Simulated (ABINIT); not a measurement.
# KZnF3 (Pm-3m): one start, several treatments of the self-energy, part 2 of 3

How much does the gap of KZnF3 (Pm-3m) depend on the approximation to the self-energy?

ABINIT 10.8.3.22 (patched build); PBE and many-body steps on it, plane waves. Known limits of the many-body steps: not at the basis limit; d shell near the gap, gap tends to lie low; coarse k mesh.

So far. Step 5 (G0W0, Hybertsen-Louie plasmon pole): Against G0W0 in ABINIT (2×2×2 mesh, 75 bands, screening to 122.5 eV, Godby-Needs plasmon pole), the gap moves by +0.425 eV. Step 6 (G0W0, von der Linden-Horsch plasmon pole): Against G0W0 in ABINIT (2×2×2 mesh, 75 bands, screening to 122.5 eV, Godby-Needs plasmon pole), the gap moves by −0.102 eV.

### Step 7. G0W0, Engel-Farid plasmon pole

Level of this step: G0W0 on PBE, plane waves, norm-conserving pseudopotentials (ABINIT).

run.abi reads:

```
acell 3*1.0 Angstrom
rprim 
  4.050000000000 0.000000000000 0.000000000000
  0.000000000000 4.050000000000 0.000000000000
  0.000000000000 0.000000000000 4.050000000000
ntypat 3
znucl 19 30 9
natom 5
typat 1 2 3 3 3
xred 
  0.000000000000 0.000000000000 0.000000000000
  0.500000000000 0.500000000000 0.500000000000
  0.500000000000 0.500000000000 0.000000000000
  0.000000000000 0.500000000000 0.500000000000
  0.500000000000 0.000000000000 0.500000000000
pp_dirpath "pseudos"
pseudos "K.upf, Zn.upf, F.upf"
ecut 38
ngkpt 2 2 2
nshiftk 1
shiftk 0 0 0
kptopt 1
chksymbreak 0
istwfk *1
occopt 1
irdwfk 1
optdriver 4
nband 75
gwcalctyp 0
ecutsigx 38
symsigma 1
nkptgw 2
kptgw 
  0.5000000000 0.5000000000 0.5000000000
  0.0000000000 0.0000000000 0.0000000000
bdgw 
  24 28
  23 28
ecuteps 4.5
irdscr 1
ppmodel 4
indata_prefix "in"
outdata_prefix "out"
tmpdata_prefix "tmp"
```

Command:

```bash
$ abinit run.abi > log
```

The log of the run:

```text
.Version 10.8.3.22 of ABINIT. v10.8.2 released Aug 2026.

 Symmetries : space group Pm -3 m (#221); Bravais cP (primitive cubic)
[... echo of the input left out ...]
== DATASET  1 ==================================================================
-   mpi_nproc: 1, omp_nthreads: -1 (-1 if OMP is not activated)

--- !DatasetInfo
iteration_state: {dtset: 1, }
dimensions: {natom: 5, nkpt: 4, mband: 75, nsppol: 1, nspinor: 1, nspden: 1, mpw: 5056, }
cutoff_energies: {ecut:  38.0, pawecutdg:  -1.0, }
[...]
Band     E0 <VxcDFT>   SigX SigC(E0)      Z dSigC/dE  Sig(E)    E-E0       E
[...]
27  10.915  -9.920  -4.552  -2.844   0.906  -0.104  -7.633   2.287  13.202
       28  10.915  -9.920  -4.552  -2.844   0.906  -0.104  -7.633   2.287  13.202

== END DATASET(S) ==============================================================
================================================================================

 -outvars: echo values of variables after computation  --------
           etotal      0.0000000000E+00
            nband          75
             nkpt           4
          spgroup         221
 [... the other variables as echoed above ...]

 Calculation completed.
```

Run time: 7.1 s. Hardware: 1 MPI rank of Arm Neoverse V1, shared host; peak memory 0.29 GiB.

This step gave:

```
G0W0 gap on the points computed              : 7.163 eV
starting gap on the mesh                     : 3.991 eV
k of the valence top                         : 0.5, 0.5, 0.5
k of the conduction bottom                   : 0, 0, 0
least direct G0W0 gap on the computed points : 8.975 eV
```

Against G0W0 in ABINIT (2×2×2 mesh, 75 bands, screening to 122.5 eV, Godby-Needs plasmon pole), the gap moves by −0.141 eV.

### Step 8. One-shot SEX

This step: one-shot SEX on PBE, plane waves, norm-conserving pseudopotentials.

run.abi, as its differences from that of step 7:

```diff
@@ -28,3 +28,3 @@
 nband 75
-gwcalctyp 0
+gwcalctyp 6
 ecutsigx 38
@@ -40,3 +40,2 @@
 irdscr 1
-ppmodel 4
 indata_prefix "in"
```

Command:

```bash
$ abinit run.abi > log
```

The log of the run:

```text
.Version 10.8.3.22 of ABINIT. v10.8.2 released Aug 2026.

 Symmetries : space group Pm -3 m (#221); Bravais cP (primitive cubic)
[... echo of the input left out ...]
== DATASET  1 ==================================================================
-   mpi_nproc: 1, omp_nthreads: -1 (-1 if OMP is not activated)

--- !DatasetInfo
iteration_state: {dtset: 1, }
dimensions: {natom: 5, nkpt: 4, mband: 75, nsppol: 1, nspinor: 1, nspden: 1, mpw: 5056, }
cutoff_energies: {ecut:  38.0, pawecutdg:  -1.0, }
[...]
Band     E0 <VxcDFT>   SigX SigC(E0)      Z dSigC/dE  Sig(E)    E-E0       E
[...]
27  10.915  -9.920  -4.552   1.593   1.000   0.000  -2.959   6.961  17.876
       28  10.915  -9.920  -4.552   1.593   1.000   0.000  -2.959   6.961  17.876

== END DATASET(S) ==============================================================
================================================================================

 -outvars: echo values of variables after computation  --------
           etotal      0.0000000000E+00
            nband          75
             nkpt           4
          spgroup         221
 [... the other variables as echoed above ...]

 Calculation completed.
```

Wall time 5.1 s (1 MPI rank); peak memory 0.28 GiB.

This step gave:

```yaml
quasiparticle_gap_on_the_points_computed: 5.136 eV
starting_gap_on_the_mesh: 3.991 eV
k_of_the_valence_top: 0.5, 0.5, 0.5
k_of_the_conduction_bottom: 0, 0, 0
least_direct_quasiparticle_gap_on_the_computed_points: 7.361 eV
```

Against G0W0 in ABINIT (2×2×2 mesh, 75 bands, screening to 122.5 eV, Godby-Needs plasmon pole), the gap moves by −2.168 eV.

### Step 9. One-shot COHSEX

This step: one-shot COHSEX on PBE, plane waves, norm-conserving pseudopotentials.

run.abi, as its differences from that of step 8:

```diff
@@ -28,3 +28,3 @@
 nband 75
-gwcalctyp 6
+gwcalctyp 7
 ecutsigx 38
```

Command:

```bash
$ abinit run.abi > log
```

The log of the run:

```text
.Version 10.8.3.22 of ABINIT. v10.8.2 released Aug 2026.

 Symmetries : space group Pm -3 m (#221); Bravais cP (primitive cubic)
[... echo of the input left out ...]
== DATASET  1 ==================================================================
-   mpi_nproc: 1, omp_nthreads: -1 (-1 if OMP is not activated)

--- !DatasetInfo
iteration_state: {dtset: 1, }
dimensions: {natom: 5, nkpt: 4, mband: 75, nsppol: 1, nspinor: 1, nspden: 1, mpw: 5056, }
cutoff_energies: {ecut:  38.0, pawecutdg:  -1.0, }
[...]
Band     E0 <VxcDFT>   SigX SigC(E0)      Z dSigC/dE  Sig(E)    E-E0       E
[...]
27  10.915  -9.920  -4.552  -4.063   1.000   0.000  -8.615   1.305  12.220
       28  10.915  -9.920  -4.552  -4.063   1.000   0.000  -8.615   1.305  12.220

== END DATASET(S) ==============================================================
================================================================================

 -outvars: echo values of variables after computation  --------
           etotal      0.0000000000E+00
            nband          75
             nkpt           4
          spgroup         221
 [... the other variables as echoed above ...]

 Calculation completed.
```

Run time: 5.1 s. Hardware: 1 MPI rank; peak memory 0.28 GiB.

Numbers from this step:

```yaml
quasiparticle_gap_on_the_points_computed: 7.998 eV
starting_gap_on_the_mesh: 3.991 eV
k_of_the_valence_top: 0.5, 0.5, 0.5
k_of_the_conduction_bottom: 0, 0, 0
least_direct_quasiparticle_gap_on_the_computed_points: 10.07 eV
```

Against G0W0 in ABINIT (2×2×2 mesh, 75 bands, screening to 122.5 eV, Godby-Needs plasmon pole), the gap moves by +0.694 eV.

### Step 10. One-shot Hartree-Fock

This step: one-shot Hartree-Fock on PBE, plane waves, norm-conserving pseudopotentials.

run.abi, as its differences from that of step 9:

```diff
@@ -27,4 +27,4 @@
 optdriver 4
-nband 75
-gwcalctyp 7
+nband 29
+gwcalctyp 5
 ecutsigx 38
@@ -38,4 +38,4 @@
   23 28
-ecuteps 4.5
-irdscr 1
+ixc_sigma 40
+fftgw 31
 indata_prefix "in"
```

Command:

```bash
$ abinit run.abi > log
```

The log of the run:

```text
.Version 10.8.3.22 of ABINIT. v10.8.2 released Aug 2026.

 Symmetries : space group Pm -3 m (#221); Bravais cP (primitive cubic)
[... echo of the input left out ...]
== DATASET  1 ==================================================================
-   mpi_nproc: 1, omp_nthreads: -1 (-1 if OMP is not activated)

--- !DatasetInfo
iteration_state: {dtset: 1, }
dimensions: {natom: 5, nkpt: 4, mband: 29, nsppol: 1, nspinor: 1, nspden: 1, mpw: 5056, }
cutoff_energies: {ecut:  38.0, pawecutdg:  -1.0, }
[...]
Band     E0 <VxcDFT>   SigX SigC(E0)      Z dSigC/dE  Sig(E)    E-E0       E
[...]
27  10.915  -9.920  -4.552   0.000   1.000   0.000  -4.552   5.368  16.283
       28  10.915  -9.920  -4.552   0.000   1.000   0.000  -4.552   5.368  16.283

== END DATASET(S) ==============================================================
================================================================================

 -outvars: echo values of variables after computation  --------
           etotal      0.0000000000E+00
            nband          29
             nkpt           4
          spgroup         221
 [... the other variables as echoed above ...]

 Calculation completed.
```

The job ended after 4.6 s (1 MPI rank; peak memory 0.27 GiB).

Numbers from this step:

```
quasiparticle gap on the points computed              : 16.05 eV
starting gap on the mesh                              : 3.991 eV
k of the valence top                                  : 0.5, 0.5, 0.5
k of the conduction bottom                            : 0, 0, 0
least direct quasiparticle gap on the computed points : 17.90 eV
```

Against G0W0 in ABINIT (2×2×2 mesh, 75 bands, screening to 122.5 eV, Godby-Needs plasmon pole), the gap moves by +8.747 eV.

### Step 11. Screening, 2×2×2 mesh, 75 bands, screening to 122.5 eV

This step: RPA screening on PBE, plane waves, norm-conserving pseudopotentials.

run.abi, as its differences from that of step 10:

```diff
@@ -26,16 +26,14 @@
 irdwfk 1
-optdriver 4
-nband 29
-gwcalctyp 5
-ecutsigx 38
-symsigma 1
-nkptgw 2
-kptgw 
-  0.5000000000 0.5000000000 0.5000000000
-  0.0000000000 0.0000000000 0.0000000000
-bdgw 
-  24 28
-  23 28
-ixc_sigma 40
-fftgw 31
+optdriver 3
+nband 75
+ecuteps 4.5
+inclvkb 2
+awtr 1
+symchi 1
+gwcalctyp 2
+nfreqre 16
+freqremax 40 eV
+nfreqim 8
+spmeth 1
+nomegasf 120
 indata_prefix "in"
```

Command:

```bash
$ abinit run.abi > log
```

The log of the run:

```text
.Version 10.8.3.22 of ABINIT. v10.8.2 released Aug 2026.

 Symmetries : space group Pm -3 m (#221); Bravais cP (primitive cubic)
[... echo of the input left out ...]
== DATASET  1 ==================================================================
-   mpi_nproc: 1, omp_nthreads: -1 (-1 if OMP is not activated)

--- !DatasetInfo
iteration_state: {dtset: 1, }
dimensions: {natom: 5, nkpt: 4, mband: 75, nsppol: 1, nspinor: 1, nspden: 1, mpw: 5056, }
cutoff_energies: {ecut:  38.0, pawecutdg:  -1.0, }
electrons: {nelect:   5.00000000E+01, charge:   0.00000000E+00, occopt:   1.00000000E+00, tsmear:   1.00000000E-02, }

 SCREENING: Calculation of the susceptibility and dielectric matrices

 Based on a program developped by R.W. Godby, V. Olevano, G. Onida, and L. Reining.
 Incorporated in ABINIT by V. Olevano, G.-M. Rignanese, and M. Torrent.
.Using double precision arithmetic ; gwpc =  8

[... cell and pseudopotentials left out ...]
--------------------------------------------------------------------------------

 ==== K-mesh for the wavefunctions ====
 Number of points in the irreducible wedge :     4
[... list of points left out ...]
 Together with 48 symmetry operations and time-reversal symmetry
 yields     8 points in the full Brillouin Zone.

 ==== Q-mesh for the screening function ====
 Number of points in the irreducible wedge :     4
[... list of points left out ...]
 Together with 48 symmetry operations and time-reversal symmetry
 yields     8 points in the full Brillouin Zone.

 setmesh: FFT mesh size selected  =    30x   30x   30
          total number of points  =        27000

 vcoul_init : cutoff-mode = AUXILIARY_FUNCTION
 q-points for optical limit:   1
     1)      0.000010    0.000020    0.000030

- screening: taking advantage of time-reversal symmetry
- Maximum band index for partially occupied states nbvw = 25
- Remaining bands to be divided among processors   nbcw = 50
- Number of bands treated by each node ~50

 Number of electrons calculated from density =   50.0000; Expected =   50.0000
 average of density, n =  0.111534
 r_s =    1.2887
 omega_plasma =   32.2151 [eV]

 calculating chi0 at frequencies [eV] :
  1    0.000000E+00    0.000000E+00
  2    2.666667E+00    0.000000E+00
  3    5.333333E+00    0.000000E+00
[...]
23    0.000000E+00    8.204631E+01
 24    0.000000E+00    1.155221E+02

--------------------------------------------------------------------------------
  q-point number  1        q = ( 0.000000, 0.000000, 0.000000) [r.l.u.]
--------------------------------------------------------------------------------
[... chi0 elements left out ...]
  [... further frequencies ...]

 No. of calculated frequencies >  15, stop printing
 For q-point:  0.000010 0.000020 0.000030
  dielectric constant =   2.3140
  dielectric constant without local fields =   2.4474

  Average fulfillment of the sum rule on Im[epsilon] for q-point    1 :     28.66  [%]
[... wings left out ...]
  q-point number  2        q = ( 0.500000, 0.000000, 0.000000) [r.l.u.]
--------------------------------------------------------------------------------
[... chi0 elements left out ...]
  [... further frequencies ...]

 No. of calculated frequencies >  15, stop printing
  Average fulfillment of the sum rule on Im[epsilon] for q-point    2 :     34.97  [%]

 [... 2 further q-points ...]
```

The job ended after 32 s (1 MPI rank; peak memory 0.33 GiB).

This step gave:

| Property | Result |
| --- | --- |
| ε∞ with local fields, on this mesh, along the program's q direction | 2.314 |
| the same without local fields | 2.447 |
| plasma frequency | 32.22 eV |
| plane waves in the screening matrix | 203 |

### Step 12. G0W0, contour deformation

This step: G0W0 on PBE, plane waves, norm-conserving pseudopotentials.

run.abi, as its differences from that of step 11:

```diff
@@ -26,14 +26,16 @@
 irdwfk 1
-optdriver 3
+optdriver 4
 nband 75
+gwcalctyp 2
+ecutsigx 38
+symsigma 1
+nkptgw 2
+kptgw 
+  0.5000000000 0.5000000000 0.5000000000
+  0.0000000000 0.0000000000 0.0000000000
+bdgw 
+  24 28
+  23 28
 ecuteps 4.5
-inclvkb 2
-awtr 1
-symchi 1
-gwcalctyp 2
-nfreqre 16
-freqremax 40 eV
-nfreqim 8
-spmeth 1
-nomegasf 120
+irdscr 1
 indata_prefix "in"
```

Command:

```bash
$ abinit run.abi > log
```

The log of the run:

```text
.Version 10.8.3.22 of ABINIT. v10.8.2 released Aug 2026.

 Symmetries : space group Pm -3 m (#221); Bravais cP (primitive cubic)
[... echo of the input left out ...]
== DATASET  1 ==================================================================
-   mpi_nproc: 1, omp_nthreads: -1 (-1 if OMP is not activated)

--- !DatasetInfo
iteration_state: {dtset: 1, }
dimensions: {natom: 5, nkpt: 4, mband: 75, nsppol: 1, nspinor: 1, nspden: 1, mpw: 5056, }
cutoff_energies: {ecut:  38.0, pawecutdg:  -1.0, }
[...]
Band     E0 <VxcDFT>   SigX SigC(E0)      Z dSigC/dE  Sig(E)    E-E0       E
[...]
28  10.915  -9.920  -4.552  -2.799   0.882  -0.134  -7.655   2.265  13.180
       28   0.000   0.000   0.000  -0.000   0.000   0.000  -0.000  -0.000  -0.000

== END DATASET(S) ==============================================================
================================================================================

 -outvars: echo values of variables after computation  --------
           etotal      0.0000000000E+00
            nband          75
             nkpt           4
          spgroup         221
 [... the other variables as echoed above ...]

 Calculation completed.
```

It took 8.6 s on 1 MPI rank; peak memory 0.34 GiB.

Numbers from this step:

```yaml
g0w0_gap_on_the_points_computed: 7.285 eV
starting_gap_on_the_mesh: 3.991 eV
k_of_the_valence_top: 0.5, 0.5, 0.5
k_of_the_conduction_bottom: 0, 0, 0
least_direct_g0w0_gap_on_the_computed_points: 8.979 eV
```

Against G0W0 in ABINIT (2×2×2 mesh, 75 bands, screening to 122.5 eV, Godby-Needs plasmon pole), the gap moves by −0.019 eV.

(Part 2 of 3 ends here.)

[Paths, hosts, dates, memory and timing lines, banners, echoed tables and standing remarks are left out of the program output.]

[Logs are printed without paths, hosts, clocks, repeated set-up lines and the standing remarks that a program may print on its own settings, such as how far it seeks lower states.]

[Runs of the session that timed out or met a known fault of the program may be left out.]

[Hosts, paths, dates, database ids (printed as entryN), source tags and the programs' standing remarks are cut or masked in the printed files.]

[G0W0 gaps are taken among the corrected bands and points alone; a level outside them can change the order at an edge.]

[Where the unnamed code stands beside ABINIT at settings called matched, ABINIT's density can come from a denser mesh and the files from another edition; pairs whose starting gaps differed by over 0.03 eV were left out, so agreement reads better than it is.]
